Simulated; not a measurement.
# Ti3Sn: which magnetic order is lowest

Wanted: the moments of Ti3Sn and the energy of each order that was tried.

Calculated with an electronic-structure code; PBEsol; plane-wave spin-polarised DFT, collinear, default PAW files, self-consistent single point.

## 1. The structure

Symmetry: Fm-3m, No. 225, cubic system. The conventional cell has a = 6.610 Å, b = 6.610 Å, c = 6.610 Å, α = 90.00°, β = 90.00°, γ = 90.00°. Nearest to Ti lie 4 Ti at 2.86 Å and 4 Sn at 2.86 Å. Nearest to Ti lie 8 Ti at 2.86 Å. Nearest to Sn lie 8 Ti at 2.86 Å. Farther neighbours are not listed.

## 2. Order 1, typed as ferro +++

The density is converged from the given moments; the state reached depends on that start.

All moments start parallel, the simplest order.

input.yaml reads:

```yaml
crystal:
  lattice:
    - [0.0, 3.3052, 3.3052]
    - [3.3052, 0.0, 3.3052]
    - [3.3052, 3.3052, 0.0]
  atoms:
    - { symbol: Ti, position: [0.75, 0.75, 0.75], spin: 1.0 }
    - { symbol: Ti, position: [0.25, 0.25, 0.25], spin: 1.0 }
    - { symbol: Ti, position: [0.0, 0.0, 0.0], spin: 1.0 }
    - { symbol: Sn, position: [0.5, 0.5, 0.5] }
magnetization:
  spin_polarized: true
kpoints:
  mp_grid: { grid: [12, 12, 12] }
hamiltonian:
  xc: pbesol
scf:
  occupations: { method: fermi_dirac, width: 0.1 }
  lower_state_search: "off"
checkpoint:
  write: ground.run
  compress: false
  write_wavefunctions: false
  write_every: 100000
```

Command:

```
> dft run input.yaml --threads 2 --pin off --max-ram 5120MiB --backend cpu --events-out ev --progress --plain --runs-dir out
```

Numbers of over 12 decimals in the logs are rounded to 6 here.

The log of the run:

```text
Engine: dft, aarch64-unknown-linux-gnu
Pseudopotentials: kind: paw
Pseudopotential: Ti, paw, valence charge 12, recommended cutoff 420 eV (normal), Ti.paw
Pseudopotential: Sn, paw, valence charge 14, recommended cutoff 420 eV (normal), Sn.paw
Functional definition: PBEsol
  exchange = pbesol_x
  correlation = pbesol_c
Crystal: 4 atoms, lattice volume = 72.214 Å³
Basis set: ecut = 420 eV, 1411 PW (Γ)
Bands: 32, of which v1, the nominal top of the filled ones, is band 25 counted from 1 (24 counted from 0)
Symmetry: 48 space group operations
Space group: Fm-3m (ITA 225), of the structure as read, at distance tolerance 4.2e-5 Å
Magnetic group: BNS 225.116 (UNI 1618), of the structure as read, at distance tolerance 4.2e-5 Å
k-points: 72 of 1728
Non-local potential: Ti, projectors of the file, l = 0: 3, l = 1: 2, l = 2: 3, l = 3: 1
Non-local potential: Sn, projectors of the file, l = 0: 2, l = 1: 2, l = 2: 2, l = 3: 2
PAW form: soft (Blöchl's): semilocal exchange-correlation on the pseudo side does not see the compensation charge
PAW frozen core: Ti, regenerated for the run's functional, and the local potential with it (the file was generated under x = pbe(κ = 0.804, μ = 0.219515), c = pbe(β = 0.066725))
PAW frozen core: Sn, regenerated for the run's functional, and the local potential with it (the file was generated under x = pbe(κ = 0.804, μ = 0.219515), c = pbe(β = 0.066725))
PAW one-centre angular grid: Ti, 590 points (default); XC on 64 Gauss nodes
PAW one-centre angular grid: Sn, 590 points (default); XC on 64 Gauss nodes
Initial density: superposition of atomic densities (chi_scale 0.1, normalization cell)
Starting moments: Σ|m| = 3 μB on 3 of 4 sites
Initial wavefunctions: pseudopotential atomic-orbital guess
Functional: x = pbesol(κ = 0.804, μ = 0.123457), c = pbesol(β = 0.046)
SCF iter   1: F=—  HF=-13372.630519 eV  |F-HF|=—  |Δ(HF+E_count)|=         —  Δρ=5.37e-2 (↑5.37e-2 ↓2.46e-2)  dr2=1.68e0  dr2_m=8.30e-1  M=1.654 μB ∫|m|=1.709 μB  β_m=0.30  ethr=3.10e-3  ⟨swp⟩=5.5  Hψ=18825  notcnv=0
preconditioner: auto → Kerker (q_TF=auto, 2.566 Å⁻¹)  [metal: Δε(μ)=0.006 eV  Ē_g=10.678 eV  σ=0.100 eV  W_gap=0.02  n_scr=14 (ndim 8)  ℏωp=22.3 eV  f_vac=0.000  D(μ)=4.57/eV (n_scr^D=58)]
spin=Collinear: Kerker preconditioning applied to the charge; magnetization (m = ρ↑ − ρ↓) channel mixes plain (no charge-response kernel on spin).
SCF iter   2: F=—  HF=-13372.464934 eV  |F-HF|=—  |Δ(HF+E_count)|=   1.66e-1  Δρ=3.47e-2 (↑3.47e-2 ↓2.06e-2)  dr2=5.49e-1  dr2_m=4.18e-1  M=1.656 μB ∫|m|=1.710 μB  β_m=0.30  ethr=3.10e-3  ⟨swp⟩=2.0  Hψ=6617  notcnv=0
SCF iter   3: F=—  HF=-13372.413434 eV  |F-HF|=—  |Δ(HF+E_count)|=   5.15e-2  Δρ=2.41e-2 (↑2.41e-2 ↓1.72e-2)  dr2=2.41e-1  dr2_m=2.42e-1  M=1.571 μB ∫|m|=1.627 μB  β_m=0.30  ethr=1.10e-3  ⟨swp⟩=2.3  Hψ=6312  notcnv=0
SCF iter   4: F=—  HF=-13372.397400 eV  |F-HF|=—  |Δ(HF+E_count)|=   1.60e-2  Δρ=1.61e-2 (↑1.27e-2 ↓1.61e-2)  dr2=4.21e-2  dr2_m=1.30e-1  M=1.536 μB ∫|m|=1.591 μB  β_m=0.30  ethr=4.81e-4  ⟨swp⟩=2.2  Hψ=7576  notcnv=0
SCF iter   5: F=—  HF=-13372.406367 eV  |F-HF|=—  |Δ(HF+E_count)|=   8.97e-3  Δρ=1.19e-2 (↑1.19e-2 ↓1.05e-2)  dr2=4.09e-3  dr2_m=8.24e-2  M=1.471 μB ∫|m|=1.526 μB  β_m=0.30  ethr=8.41e-5  ⟨swp⟩=2.6  Hψ=8936  notcnv=0
SCF iter   6: F=—  HF=-13372.419302 eV  |F-HF|=—  |Δ(HF+E_count)|=   1.29e-2  Δρ=8.67e-3 (↑8.59e-3 ↓8.67e-3)  dr2=2.81e-4  dr2_m=4.92e-2  M=1.434 μB ∫|m|=1.489 μB  β_m=0.30  ethr=8.18e-6  ⟨swp⟩=1.6  Hψ=7103  notcnv=0
SCF iter   7: F=—  HF=-13372.427467 eV  |F-HF|=—  |Δ(HF+E_count)|=   8.16e-3  Δρ=6.79e-3 (↑6.79e-3 ↓6.79e-3)  dr2=6.34e-5  dr2_m=3.05e-2  M=1.399 μB ∫|m|=1.454 μB  β_m=0.30  ethr=5.63e-7  ⟨swp⟩=2.0  Hψ=8375  notcnv=0
SCF iter   8: F=—  HF=-13372.432731 eV  |F-HF|=—  |Δ(HF+E_count)|=   5.26e-3  Δρ=5.40e-3 (↑5.40e-3 ↓5.36e-3)  dr2=2.27e-5  dr2_m=1.91e-2  M=1.371 μB ∫|m|=1.425 μB  β_m=0.30  ethr=1.27e-7  ⟨swp⟩=2.1  Hψ=8478  notcnv=0
SCF iter   9: F=—  HF=-13372.436068 eV  |F-HF|=—  |Δ(HF+E_count)|=   3.34e-3  Δρ=4.31e-3 (↑4.31e-3 ↓4.26e-3)  dr2=1.26e-5  dr2_m=1.21e-2  M=1.348 μB ∫|m|=1.403 μB  β_m=0.30  ethr=4.55e-8  ⟨swp⟩=2.4  Hψ=8733  notcnv=0
Mixer restart at iter 9: flushing history
spin-set hold released at iteration 9 (site moments contracting): the magnetisation degrees of freedom join the quasi-Newton model from the next iteration; the mixer history was flushed
[...]
SCF iter  11: F=—  HF=-13372.442341 eV  |F-HF|=—  |Δ(HF+E_count)|=   4.10e-3  Δρ=7.98e-4 (↑7.38e-4 ↓7.98e-4)  dr2=4.02e-6  dr2_m=3.89e-4  M=1.261 μB ∫|m|=1.322 μB  β_m=0.82  ethr=2.48e-8  ⟨swp⟩=3.1  Hψ=10123  notcnv=0
SCF iter  12: F=—  HF=-13372.442700 eV  |F-HF|=—  |Δ(HF+E_count)|=   3.59e-4  Δρ=3.86e-4 (↑3.86e-4 ↓6.27e-5)  dr2=1.79e-4  dr2_m=2.63e-5  M=1.240 μB ∫|m|=1.305 μB  β_m=0.91  ethr=8.05e-9  ⟨swp⟩=3.0  Hψ=9872  notcnv=0
SCF iter  13: F=—  HF=-13372.442760 eV  |F-HF|=—  |Δ(HF+E_count)|=   5.96e-5  Δρ=4.23e-4 (↑3.54e-4 ↓4.23e-4)  dr2=7.20e-4  dr2_m=1.84e-6  M=1.241 μB ∫|m|=1.306 μB  β_m=0.66  ethr=8.05e-9  ⟨swp⟩=3.0  Hψ=9375  notcnv=0  recentre
SCF iter  14: F=—  HF=-13372.442706 eV  |F-HF|=—  |Δ(HF+E_count)|=   5.35e-5  Δρ=3.68e-5 (↑3.68e-5 ↓3.49e-5)  dr2=3.64e-8  dr2_m=8.41e-7  M=1.238 μB ∫|m|=1.304 μB  β_m=0.83  ethr=2.00e-10  ⟨swp⟩=2.3  Hψ=15010  notcnv=0
SCF iter  15: F=—  HF=-13372.442708 eV  |F-HF|=—  |Δ(HF+E_count)|=   1.54e-6  Δρ=2.87e-5 (↑2.04e-5 ↓2.87e-5)  dr2=1.21e-7  dr2_m=3.88e-7  M=1.240 μB ∫|m|=1.306 μB  β_m=0.92  ethr=7.29e-11  ⟨swp⟩=3.1  Hψ=12290  notcnv=0
iter 16 did not close the SCF: its close was put off for a magnetic moment that had not settled (scf_convergence_deferred on its scf_iter line)
SCF iter  16: F=-13372.442709 eV  HF=-13372.442709 eV  |F-HF|=7.35e-8  |Δ(HF+E_count)|=   1.31e-6  Δρ=1.10e-5 (↑1.10e-5 ↓1.06e-5)  dr2=1.75e-8  dr2_m=7.32e-8  M=1.243 μB ∫|m|=1.309 μB  β_m=0.96  ethr=7.29e-11  ⟨swp⟩=1.0  Hψ=14658  notcnv=0
iter 17 did not close the SCF: its close was put off for a magnetic moment that had not settled (scf_convergence_deferred on its scf_iter line)
SCF iter  17: F=-13372.442709 eV  HF=-13372.442709 eV  |F-HF|=1.45e-9  |Δ(HF+E_count)|=   3.03e-7  Δρ=1.39e-6 (↑1.39e-6 ↓1.29e-6)  dr2=5.38e-10  dr2_m=1.05e-9  M=1.245 μB ∫|m|=1.312 μB  β_m=0.98  ethr=3.51e-11  ⟨swp⟩=1.0  Hψ=14422  notcnv=0
SCF iter  18: F=-13372.442709 eV  HF=-13372.442709 eV  |F-HF|=1.64e-10  |Δ(HF+E_count)|=   4.77e-9  Δρ=2.61e-7 (↑2.61e-7 ↓2.07e-7)  dr2=2.11e-10  dr2_m=6.01e-12  M=1.245 μB ∫|m|=1.312 μB  ethr=1.08e-12  ⟨swp⟩=1.1  Hψ=14236  notcnv=0
SCF 1 converged in 18 iterations: F = -13372.442709 eV  dr2 = 2.11e-10
  greatest PAW one-centre occupation: 0.999 electrons in one spin orbital (limit 2), on the Ti atom at site 2 (counted from 0), in its partial waves of l = 0
SCF converged after 18 iterations
Magnetization: 1.2451 μB (25.6225 up, 24.3775 down)
Absolute magnetization: 1.3211 μB (∫|ρ↑−ρ↓|, with the PAW one-centre terms)
Spin contamination: 0.0414 ħ² per cell (⟨S²⟩ above its minimum at these occupations)
Per-site moments (μB) at R_I (Å): [(0.156272, 1.180735), (0.156272, 1.180735), (0.668166, 1.180735), (-0.018511, 1.180735)]
Free energy (F): -13372.442709 eV
Harris-Foulkes:  -13372.442709 eV  (|F-HF|=1.64e-10)
Internal energy: -13372.273531 eV  (E = F + TS)
E sigma→0 (E₀):  -13372.358120 eV
Entropy (-TS):   -0.169178 eV (-42.295 meV/atom)
Fermi energy:    13.824610 eV
--- Per-component energies (eV) ---
  E_band       = -487.102390
  E_kinetic    = 1007.711695
  E_local      = -3056.352196  (includes V_loc(G=0)·N_el)
  E_nonlocal   = 1.314256
  E_hartree    = 1448.257824
  E_xc         = -669.499501
  E_vxc        = -462.060839  (∫ρ·V_xc dr)
  E_paw        = -7137.700155  (= ΣΔE_a)
  E_vpaw       = -874.231687  (= ΣTr[D̂ρ^β])
  E_aug_tail   = 0.000343  (compensation charges beyond the density's cutoff)
  E_ewald      = -4966.708790
  E_core_change = 0.702993  (= ΣΔE_core)
  E_smearing   = -0.169178  (= −TS)
  E_closure    = -0.000000  (closes the sum)
  Σ components = -13372.442709   (vs F -13372.442709, Δ=0.00e0)
```

Run time: 23 s. Hardware: 2 threads of Arm Neoverse V1, shared host; peak memory 0.5 GiB.

Site moment by atom:

| atom | site moment (μB) |
| --- | --- |
| Ti1 | 0.156 |
| Ti2 | 0.156 |
| Ti3 | 0.668 |
| Sn4 | -0.019 |

The run ends ferromagnetic, with moments up to 0.668 μB.

## 3. Order 2, typed as antiferro q=(0,0,1/2) +−−+−+

Wavevectors q are in fractions of the reciprocal vectors of the first cell as typed.

Opposed moments come next; the k mesh has the same density, so that energies compare.

The cell is doubled to 8 atoms to hold this order.

input.yaml, the sections that differ from step 2:

```yaml
crystal:
  lattice:
    - [0.0, 3.3052, 3.3052]
    - [3.3052, 0.0, 3.3052]
    - [6.6104, 6.6104, 0.0]
  atoms:
    - { symbol: Ti, position: [0.75, 0.75, 0.375], spin: 1.0 }
    - { symbol: Ti, position: [0.75, 0.75, 0.875], spin: -1.0 }
    - { symbol: Ti, position: [0.25, 0.25, 0.125], spin: -1.0 }
    - { symbol: Ti, position: [0.25, 0.25, 0.625], spin: 1.0 }
    - { symbol: Ti, position: [0.0, 0.0, 0.0], spin: -1.0 }
    - { symbol: Ti, position: [0.0, 0.0, 0.5], spin: 1.0 }
    - { symbol: Sn, position: [0.5, 0.5, 0.25] }
    - { symbol: Sn, position: [0.5, 0.5, 0.75] }
kpoints:
  mp_grid: { grid: [12, 12, 6] }
# magnetization, hamiltonian, scf, checkpoint: as in step 2
```

The log of the run:

```text
[...]
Crystal: 8 atoms, lattice volume = 144.429 Å³
Basis set: ecut = 420 eV, 2815 PW (Γ)
Bands: 64, of which v1, the nominal top of the filled ones, is band 50 counted from 1 (49 counted from 0)
Symmetry: 12 space group operations
[...]
k-points: 98 of 864
[...]
Starting moments: Σ|m| = 6 μB on 6 of 8 sites
Starting magnetic order: antiferromagnet; a translation exchanges its spin sublattices: spin-degenerate at every k-point
[...]
SCF iter   1: F=—  HF=-26745.242106 eV  |F-HF|=—  |Δ(HF+E_count)|=         —  Δρ=4.10e-2 (↑4.10e-2 ↓4.10e-2)  dr2=3.39e0  dr2_m=1.57e0  M=0.000 μB ∫|m|=3.275 μB  β_m=0.30  ethr=3.10e-3  ⟨swp⟩=5.7  Hψ=25590  notcnv=0
[...]
SCF iter  24: F=-26744.858439 eV  HF=-26744.858439 eV  |F-HF|=4.33e-10  |Δ(HF+E_count)|=   1.75e-8  Δρ=4.04e-7 (↑4.04e-7 ↓4.04e-7)  dr2=6.93e-10  dr2_m=5.68e-11  M=0.000 μB ∫|m|=0.000 μB  ethr=3.65e-11  ⟨swp⟩=1.0  Hψ=18889  notcnv=0
WARN: the starting moments were not kept: the SCF closed with an absolute magnetisation of 4.1e-4 μB, where they sum to 6 μB in size (6 sites). That is at most 0.1 of that sum. Measured as dr2_m measures the in/out step, that magnetisation stands 1.7e-8 eV from none, at or under the dr2_threshold of 1.0e-7 eV: it is no larger than a step whose dr2_m would equal this threshold. The system may hold no moment; this SCF  [...]
SCF 1 converged in 24 iterations: F = -26744.858439 eV  dr2 = 6.93e-10
[...]
SCF converged after 24 iterations
Magnetization: 0.0000 μB (50.0000 up, 50.0000 down)
Absolute magnetization: 0.0004 μB (∫|ρ↑−ρ↓|, with the PAW one-centre terms)
[...]
Per-site moments (μB) at R_I (Å): [(6.476059391671921e-6, 1.180735), (-6.476059391671919e-6, 1.180735), (-6.476059391671936e-6, 1.180735), (6.476059391671931e-6, 1.180735), (-0.00011911, 1.180735), (0.00011911, 1.180735), (0, 1.180735), (0, 1.180735)]
Free energy (F): -26744.858439 eV
[...]
Internal energy: -26744.410238 eV  (E = F + TS)
E sigma→0 (E₀):  -26744.634338 eV
Entropy (-TS):   -0.448201 eV (-56.025 meV/atom)
Fermi energy:    13.788773 eV
[...]
```

Elapsed: 83 s, on 2 threads; peak memory 1.2 GiB; 2.8 min of CPU time.

Site moment by atom:

```csv
atom,site moment (μB)
Ti1,0.0000
Ti2,0.0000
Ti3,0.0000
Ti4,0.0000
Ti5,-0.0001
Ti6,0.0001
Sn7,0.0000
Sn8,0.0000
```

The run ends non-magnetic by the rule used here (no moment over 0.15 μB; the largest is 0.000), 3.37 meV an atom above the first run in free energy.

## 4. Run 3 (antiferro q=(0,1/2,1/2) +−+−+−)

A self-consistent run from these starting moments shows which magnetic state they lead to.

The cell is doubled to 8 atoms to hold this order.

This run holds the same structure in another cell (b 4.674 → 9.349 Å, c 9.349 → 8.096 Å, α 60.0 → 30.0°, β 60.0 → 54.7°).

input.yaml, the sections that differ from step 3:

```yaml
crystal:
  lattice:
    - [0.0, 3.3052, 3.3052]
    - [6.6104, 0.0, 6.6104]
    - [6.6104, 3.3052, 3.3052]
  atoms:
    - { symbol: Ti, position: [0.75, 0.0, 0.75], spin: 1.0 }
    - { symbol: Ti, position: [0.75, 0.5, 0.75], spin: -1.0 }
    - { symbol: Ti, position: [0.25, 0.0, 0.25], spin: 1.0 }
    - { symbol: Ti, position: [0.25, 0.5, 0.25], spin: -1.0 }
    - { symbol: Ti, position: [0.0, 0.0, 0.0], spin: 1.0 }
    - { symbol: Ti, position: [0.0, 0.5, 0.0], spin: -1.0 }
    - { symbol: Sn, position: [0.5, 0.0, 0.5] }
    - { symbol: Sn, position: [0.5, 0.5, 0.5] }
kpoints:
  mp_grid: { grid: [12, 6, 12] }
# magnetization, hamiltonian, scf, checkpoint: as in step 3
```

The log of the run:

```text
[...]
Crystal: 8 atoms, lattice volume = 144.429 Å³
Basis set: ecut = 420 eV, 2839 PW (Γ)
Bands: 64, of which v1, the nominal top of the filled ones, is band 50 counted from 1 (49 counted from 0)
Symmetry: 8 space group operations
[...]
k-points: 172 of 864
[...]
Starting moments: Σ|m| = 6 μB on 6 of 8 sites
[...]
Free energy (F): -26744.858439 eV
[...]
Internal energy: -26744.410238 eV  (E = F + TS)
E sigma→0 (E₀):  -26744.634338 eV
Entropy (-TS):   -0.448201 eV (-56.025 meV/atom)
Fermi energy:    13.788773 eV
[...]
[key lines of the parts left out:]
SCF converged after 24 iterations
Magnetization: 0.0000 μB (50.0000 up, 50.0000 down)
```

The job ended after 2.4 min (2 threads; peak memory 1.8 GiB; 4.8 min of CPU time).

The site moment vanishes on all atoms.

The run ends non-magnetic by the rule used here (no moment over 0.15 μB; the largest is 0.000), 3.37 meV an atom above the first run in free energy.

[end of part 1 of 2]

[Logs and program files are shortened in this print: banners, set-up blocks, solver, clock and traceback lines can be left out without a mark of their own.]

[Logs are printed without paths, hosts, clocks, repeated set-up lines and the standing remarks that a program may print on its own settings, such as how far it seeks lower states.]

[Hosts, paths, dates, database ids (printed as entryN), source tags and the programs' standing remarks are cut or masked in the printed files.]

[Where a cell is said to come from a database of computed structures, the database is the Materials Project.]
